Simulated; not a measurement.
# Ru_Mg (+2) in a 54-atom cell of MgO (Fm-3m), part 2 of 2

Aim: the structure, spin and electronic states of Ru_Mg in MgO (Fm-3m) with charge +2. The model is a cell of 54 host atoms with 1 Mg taken out and 1 Ru put in.

Plane-wave PAW DFT, r2SCAN; relaxation and single points of a defect supercell at fixed charge in a uniform background.

So far: Starting point; Geometry, r2SCAN.

## 2. Geometry, r2SCAN (continued)

Level of this step: plane-wave PAW DFT, r2SCAN; relaxation of all atoms of a defect supercell at fixed charge in a uniform background; PAW set soft_1.

Relaxation path:

| step | energy less that of the first step (eV) | largest force component (eV/Å) |
| --- | --- | --- |
| 1 | 0.0000 | 2.8354 |
| 2 | -1.6150 | 1.6335 |
| 3 | -2.0680 | 0.3973 |
| 4 | -2.1104 | 0.7164 |
| 5 | -2.1710 | 0.1848 |
| 6 | -2.1861 | 0.1163 |
| 7 | -2.1884 | 0.0287 |
| 8 | -2.1885 | 0.0160 |

The atoms that moved most (Å, from the sites as typed, ahead of the random displacement, the mean shift of all atoms taken out):

| atom | dx | dy | dz | length |
| --- | --- | --- | --- | --- |
| O28 | 0.000 | 0.000 | -0.116 | 0.116 |
| O50 | 0.000 | 0.000 | 0.116 | 0.116 |
| O34 | -0.109 | -0.003 | -0.003 | 0.109 |
| O44 | 0.109 | 0.004 | 0.003 | 0.109 |
| O32 | 0.004 | 0.108 | 0.003 | 0.108 |
| O46 | -0.004 | -0.108 | -0.003 | 0.108 |
| Mg45 | -0.012 | 0.000 | -0.070 | 0.071 |
| Mg39 | 0.013 | 0.000 | 0.070 | 0.071 |

The largest force component ends at 0.0160 eV/Å, within the tolerance of 0.02 eV/Å. The energy fell by 2.19 eV, counted from the randomly displaced start.

Neighbours of Ru51 at the end:

| atom | distance (Å) |
| --- | --- |
| O44 | 1.995 |
| O34 | 1.995 |
| O32 | 1.996 |
| O46 | 1.996 |
| O50 | 2.220 |
| O28 | 2.220 |
| Mg21 | 3.032 |
| Mg9 | 3.032 |
| Mg49 | 3.032 |
| Mg53 | 3.033 |
| Mg13 | 3.033 |
| Mg35 | 3.033 |
| Mg47 | 3.033 |
| Mg37 | 3.033 |
| Mg45 | 3.034 |
| Mg33 | 3.034 |

## 3. Levels and charges at this geometry

Defect states can disperse in a cell of this size, so the energy is taken again at a 2×2×2 shifted mesh, on the relaxed structure. This run also reports how far each state near the gap is spread, and the spin density at the nuclei.

The sampling is now a 2×2×2 shifted mesh.

Contents of qp2_M4.point/input.yaml:

```yaml
crystal:
  checkpoint: "../qp2_M4.relax.run"
  host: checkpoint
total_charge: 2
basis:
  ecutwfc: 500
  xc_grid: 2
hamiltonian:
  xc: r2scan
  pseudopotentials: { kind: paw, paw: { folder: soft_1 } }
kpoints:
  mp_grid: { grid: [2, 2, 2], shift: [0.5, 0.5, 0.5] }
magnetization:
  spin_polarized: true
  initial_magnetization: 4
  spin_locking: { lock_magnetization: hard }
scf:
  occupations: { method: fermi_dirac, width: 0.01 }
  max_iter: 80
output:
  forces: true
  eigenvalues: true
  charged_corrections:
    epsilon: 3.24
    static_epsilon: 10.37
    defect_position: [0.666667, 0.666667, 0.333333]
  eigenstates: { localisation: true }
  populations: true
  efg: {}
checkpoint:
  read: "../qp2_M4.relax.run"
  write: "../qp2_M4.point.run"
  compress: false
  write_wavefunctions: false
  write_every: 100000
```

Started as:

```sh
$ dft run input.yaml --threads 4 --pin off --max-ram 15073MiB --backend cpu --events-out ev --progress --plain --runs-dir out
```

Numbers of over 12 decimals in the logs are rounded to 6 here.

Output:

```text
[...]
crystal.checkpoint: the structure is that of <dir>, a `relax` run, at its step 8: its result, under r2scan at a charge of 2 e; 54 atoms read, 1 with a starting moment; crystal.structure_sha256 for this input is
Ru: output.efg is read without spin–orbit coupling, which moves field gradients at and beside such atoms by some per cent and up to a factor of two; PAW files take it under magnetization.noncollinear and magnetization.spin_orbit
[...]
Crystal: 54 atoms, lattice volume = 502.776 Å³
Basis set: ecut = 500 eV, 12675 PW (Γ), exchange–correlation on 144×144×144 points (8 copies of the dense FFT grid, shifted against one another)
Bands: 274, of which v1, the nominal top of the filled ones, is band 218 counted from 1 (217 counted from 0)
Symmetry: 1 space group operations
[...]
k-points: 4 of 8 (time reversal used)
[...]
Stability of the state it starts from, as read at its close in the collinear treatment: not read, because the mixer in use, unlike msr1, does not test its closes by its own steps (another_mixer); its run was given moments
Starting moments: Σ|m| = 4 μB on 1 of 54 sites; this step starts from the density that it was given
[...]
SCF iter   9: F=-71432.665849 eV  HF=-71432.665849 eV  |F-HF|=1.92e-8  |Δ(HF+E_count)|=   7.22e-8  Δρ=1.55e-6 (↑1.55e-6 ↓1.55e-6)  dr2=4.88e-8  dr2_τ=8.70e-10  dr2_m=6.69e-10  M=4.000 μB ∫|m|=4.159 μB  ethr=2.29e-11  ⟨swp⟩=6.0  Hψ=7133  notcnv=0
SCF 1 converged in 9 iterations: F = -71432.665849 eV  dr2 = 4.88e-8
[...]
this state was not tested for a lower state beside it, because the mixer in use, unlike msr1, does not test its closes by its own steps (another_mixer; see scf.mixing.algorithm and scf.lower_state_search)
SCF converged after 9 iterations
Magnetization: 4.0000 μB (220.0000 up, 216.0000 down)
Absolute magnetization: 4.1579 μB (∫|ρ↑−ρ↓|, with the PAW one-centre terms)
[...]
Per-site moments (μB) at R_I (Å): [(0.00344489, 0.841620), (0.00223631, 0.852121), (-1.65849238222326e-5, 0.866501), [... 51 left out ...]
Free energy (F): -71432.665849 eV
[...]
Internal energy: -71432.665849 eV  (E = F + TS)
E sigma→0 (E₀):  -71432.665849 eV
Fermi energy:    10.048056 (↑ 10.871337, ↓ 8.990833) eV
[...]
--- Forces (eV/Å), atoms counted from 1 ---
  atom   1  Mg     0.00522873     0.00507894    -0.00340377
  atom   2  O      0.00455699     0.00186431     0.00204542
  [... 6 atoms left out ...]
  atom   9  Mg     0.00083372    -0.00002301    -0.00017186
  [... 18 atoms left out ...]
  atom  28  O     -0.00035749    -0.00194991     0.01687339
  [... 3 atoms left out ...]
  atom  32  O     -0.04352733    -0.04570051    -0.02017914
  [... 1 atom left out ...]
  atom  34  O      0.05305776     0.04292994     0.02007268
  [... 9 atoms left out ...]
  atom  44  O     -0.05216090    -0.04384935    -0.02013193
  atom  45  Mg     0.00524509     0.00341660     0.01489238
  atom  46  O      0.04423845     0.04343148     0.02055711
  atom  47  Mg     0.00115519    -0.00329936     0.01221849
  [... 2 atoms left out ...]
  atom  50  O      0.00044730     0.00240552    -0.01597802
  atom  51  Ru    -0.00006805     0.00295998     0.00035991
  [... 3 atoms left out ...]
  max |Σ_I F_I| component: 1.57e-2 eV/Å
--- PAW observables at the nuclei: V_zz in 10²¹ V/m², potentials from the cell's mean, atoms counted from 1 ---
  [... 16 lines on atoms farther from the defect left out ...]
  atom   9  Mg V_zz =    -0.577166   η = 0.0353   by run symmetry: allowed
            electrostatic potential = -1106.005803 V   contact ρ = 7811.450599 e/Å³   contact ρ_s (e/Å³): all electrons +0.050613, valence +0.048086
  [... 36 lines on atoms farther from the defect left out ...]
  atom  28  O  V_zz =    +1.767633   η = 0.0064   by run symmetry: allowed
[...]
atom  32  O  V_zz =    +5.141394   η = 0.2169   by run symmetry: allowed
[...]
atom  34  O  V_zz =    +5.143499   η = 0.2157   by run symmetry: allowed
[...]
atom  44  O  V_zz =    +5.143021   η = 0.2160   by run symmetry: allowed
[...]
atom  45  Mg V_zz =    +0.688295   η = 0.4453   by run symmetry: allowed
[...]
atom  46  O  V_zz =    +5.141706   η = 0.2173   by run symmetry: allowed
[...]
atom  47  Mg V_zz =    +0.649855   η = 0.4669   by run symmetry: allowed
[...]
atom  50  O  V_zz =    +1.768862   η = 0.0063   by run symmetry: allowed
[...]
atom  51  Ru V_zz =    -4.573342   η = 0.0703   by run symmetry: allowed
[...]
--- Charged-cell corrections in eV (Makov–Payne, q = +2.000 e, ε = 3.240 of the electrons, 10.370 with the ions) ---
[...]
E_corr1          = +3.228629  (monopole, q²α_M/2εL)
  F Makov-Payne    = n/a  (the rows are of the electrons' constant alone; dft place-levels tells what screens the charge)
[...]
--- Band table (eV; the first three rows and the last of 8) ---
[...]
[... further k-points left out ...]
--- Löwdin populations: 54 sites ---
  site symbol       q [e]    m [muB]
     0     Mg      8.4285     0.0022
     1      O      7.4142     0.0023
  [... 6 atoms left out ...]
     8     Mg      8.4250     0.0024
  [... 18 atoms left out ...]
    27      O      7.2855     0.2133
  [... 3 atoms left out ...]
    31      O      7.1400     0.1538
  [... 1 atom left out ...]
    33      O      7.1394     0.1538
  [... 9 atoms left out ...]
    43      O      7.1394     0.1538
    44     Mg      8.4258     0.0006
    45      O      7.1400     0.1538
    46     Mg      8.4258     0.0007
  [... 2 atoms left out ...]
    49      O      7.2855     0.2133
    50     Ru     14.5200     2.8491
  [... 3 atoms left out ...]
  spilling = 0.008124 (of n_electrons = 436.000000)
```

It took 2 min on 4 threads of Arm Neoverse V2, shared host; peak memory 4 GiB.

In the SCF lines HF is the Harris–Foulkes energy and dr2 the Hartree energy of the density residual, in eV; the loop may stop once dr2 is under the threshold and the program's other checks hold. Hψ counts applications of the Hamiltonian.

Under r2SCAN at a 2×2×2 shifted mesh the largest force component on this structure is 0.05 eV/Å.

From eigenstates.tsv, first k-point; energies on the run's zero. The participation number counts the atoms that a state is spread over, of 54; bands count from 0.

| spin | band | energy (eV) | occupation | participation | largest share on | share |
| --- | --- | --- | --- | --- | --- | --- |
| down | 210 | 7.630 | 1.00 | 21.5 | O40 | 0.06 |
| down | 211 | 7.663 | 1.00 | 25.4 | O4 | 0.06 |
| down | 212 | 7.740 | 1.00 | 22.1 | O2 | 0.08 |
| down | 213 | 7.780 | 1.00 | 21.4 | O42 | 0.06 |
| down | 214 | 8.026 | 1.00 | 27.0 | O2 | 0.05 |
| down | 215 | 8.046 | 1.00 | 25.5 | O26 | 0.05 |
| down | 216 | 9.945 | 0.00 | 2.1 | Ru51 | 0.68 |
| down | 217 | 9.957 | 0.00 | 2.1 | Ru51 | 0.68 |
| down | 218 | 10.075 | 0.00 | 2.2 | Ru51 | 0.66 |
| down | 219 | 12.385 | 0.00 | 2.6 | Ru51 | 0.59 |
| down | 220 | 12.892 | 0.00 | 2.9 | Ru51 | 0.56 |
| up | 214 | 7.766 | 1.00 | 15.9 | Ru51 | 0.18 |
| up | 215 | 7.875 | 1.00 | 17.8 | Ru51 | 0.14 |
| up | 216 | 7.880 | 1.00 | 15.5 | Ru51 | 0.16 |
| up | 217 | 8.006 | 1.00 | 26.8 | O10 | 0.05 |
| up | 218 | 8.033 | 1.00 | 25.4 | O26 | 0.05 |
| up | 219 | 10.151 | 1.00 | 3.6 | Ru51 | 0.46 |
| up | 220 | 11.680 | 0.00 | 3.4 | Ru51 | 0.50 |
| up | 221 | 14.146 | 0.00 | 52.8 | O34 | 0.03 |
| up | 222 | 16.085 | 0.00 | 51.8 | O34 | 0.03 |
| up | 223 | 16.802 | 0.00 | 50.4 | O26 | 0.03 |
| up | 224 | 16.806 | 0.00 | 44.1 | O46 | 0.04 |

Under r2SCAN at the first k-point of a 2×2×2 shifted mesh, the highest filled state is spin up, spread over 4 of 54 atoms, and the lowest empty one, 0.21 eV below it, is spin down, spread over 2 of 54 atoms.

Valence electrons by atom (Löwdin), nearest atoms first, with the excess over far atoms of the same element, which can also hold differences between inequivalent host sites (the log counts sites from 0):

| atom | distance from the centre (Å) | electrons | excess |
| --- | --- | --- | --- |
| Ru51 | 0.01 | 14.520 | - |
| O46 | 1.99 | 7.140 | -0.275 |
| O44 | 1.99 | 7.139 | -0.275 |
| O34 | 2.00 | 7.139 | -0.275 |
| O32 | 2.00 | 7.140 | -0.275 |
| O28 | 2.22 | 7.286 | -0.129 |
| O50 | 2.22 | 7.286 | -0.129 |
| Mg9 | 3.03 | 8.425 | -0.005 |

The largest moments in the atoms' spheres: Ru51 2.26, O28 0.19, O50 0.19, O44 0.13, O34 0.13, O32 0.13 μB.

Contact couplings A = (2/3) μ0 ge μB gN μN ρs / (2S h), for each element's most abundant magnetic isotope:

| atom | isotope | distance from the centre (Å) | contact spin density (e/Å³) | A (MHz) |
| --- | --- | --- | --- | --- |
| Ru51 | 101Ru | 0.01 | -7.82 | 66.8 |
| O28 | 17O | 2.22 | 1.23 | -27.6 |
| O50 | 17O | 2.22 | 1.23 | -27.5 |
| O32 | 17O | 2.00 | 0.353 | -7.9 |
| O46 | 17O | 1.99 | 0.353 | -7.9 |
| O34 | 17O | 2.00 | 0.351 | -7.9 |
| O44 | 17O | 1.99 | 0.351 | -7.9 |
| Mg1 | 25Mg | 4.26 | 0.131 | -1.3 |
| Mg29 | 25Mg | 4.26 | 0.130 | -1.3 |
| Mg9 | 25Mg | 3.03 | 0.0506 | -0.5 |

From the caveats of place-levels on the r2SCAN run of this state at a 2×2×2 shifted mesh, each cut to its opening words:

- charge +2 (4 μB): it parts from the run that its charge is read beside by 2 carriers, of which the mean alone is read, by its potential at epsilon 3.24, taken for that of held [...]
- charge +2 (4 μB): its alignment with the host at atomic sites is doubtful: the cell is too small to show whether the defect's potential has decayed: take a larger one
- charge +2 (4 μB): its moments are held at its close (magnetization.spin_locking), by a field of 0.103 eV a Bohr magneton, and its energy and levels are of the state that this [...]
- charge +2 (4 μB): flagged: stability check not made

## 4. What came out

```json
{
 "charge": "+2",
 "total moment": "4.00 μB, locked in the input",
 "energy over the lowest state of this charge, uncorrected": "1.44 eV",
 "energy gained in the first finished relaxation of this state as set up": "2.19 eV, from the randomly displaced start",
 "largest displacement from the ideal sites": "0.12 Å",
 "neighbours of Ru51": "O 1.99, O 1.99, O 2.00, O 2.00, O 2.22, O 2.22 Å",
 "correction by place-levels, image charge and alignment (r2SCAN)": "1.81 eV",
 "move of Ru51 off its site": "0.00 Å",
 "highest filled state at the first k-point": "spin up, spread over 4 of 54 atoms",
 "lowest empty state at the first k-point": "0.21 eV below it, spin down, spread over 2 of 54 atoms",
 "largest moment in an atom's sphere": "2.26 μB on Ru51",
 "largest contact hyperfine coupling": "67 MHz (101Ru, Ru51)"
}
```

At charge +2 the cell relaxes by 2.19 eV from its start (a figure that depends in part on that start) in its first finished relaxation; after the last one (r2SCAN) atoms stand up to 0.12 Å from the ideal sites; at the first k-point the highest filled state is spread over 4 of 54 atoms and the lowest empty one lies 0.21 eV below it. place-levels (r2SCAN) holds charge +2 at 2 μB (lowest), 0 μB (0.86 eV over the lowest) and 4 μB (1.48 eV over the lowest), and puts (+2/+1) at 1.13 eV above the valence top, with a gap of 5.68 eV. Another run of this charge, with another spin or start, lies 1.44 eV lower under r2SCAN at a 2×2×2 shifted mesh, so this is not the ground state. The energy fell by 2.188 eV from the randomly displaced start; against the sites as typed, O28 ends farthest off, by 0.12 Å, once the mean shift is taken out. What this leaves open: the images are only 8.9 Å apart; r2SCAN makes the gap too small and tends to spread out bound carriers; spin–orbit coupling, which can matter with heavy atoms, is left out.

[Logs are printed without paths, hosts, clocks, repeated set-up lines and the standing remarks that a program may print on its own settings, such as how far it seeks lower states.]

[Hosts, paths, dates, database ids (printed as entryN), source tags and the programs' standing remarks are cut or masked in the printed files.]

[A defect's name tells the site on which it was built; relaxed atoms can leave that site.]

[For some hosts the program warned that the k-mesh of the response run may be too coarse for force constants and the static dielectric constant; such warnings are not shown here.]
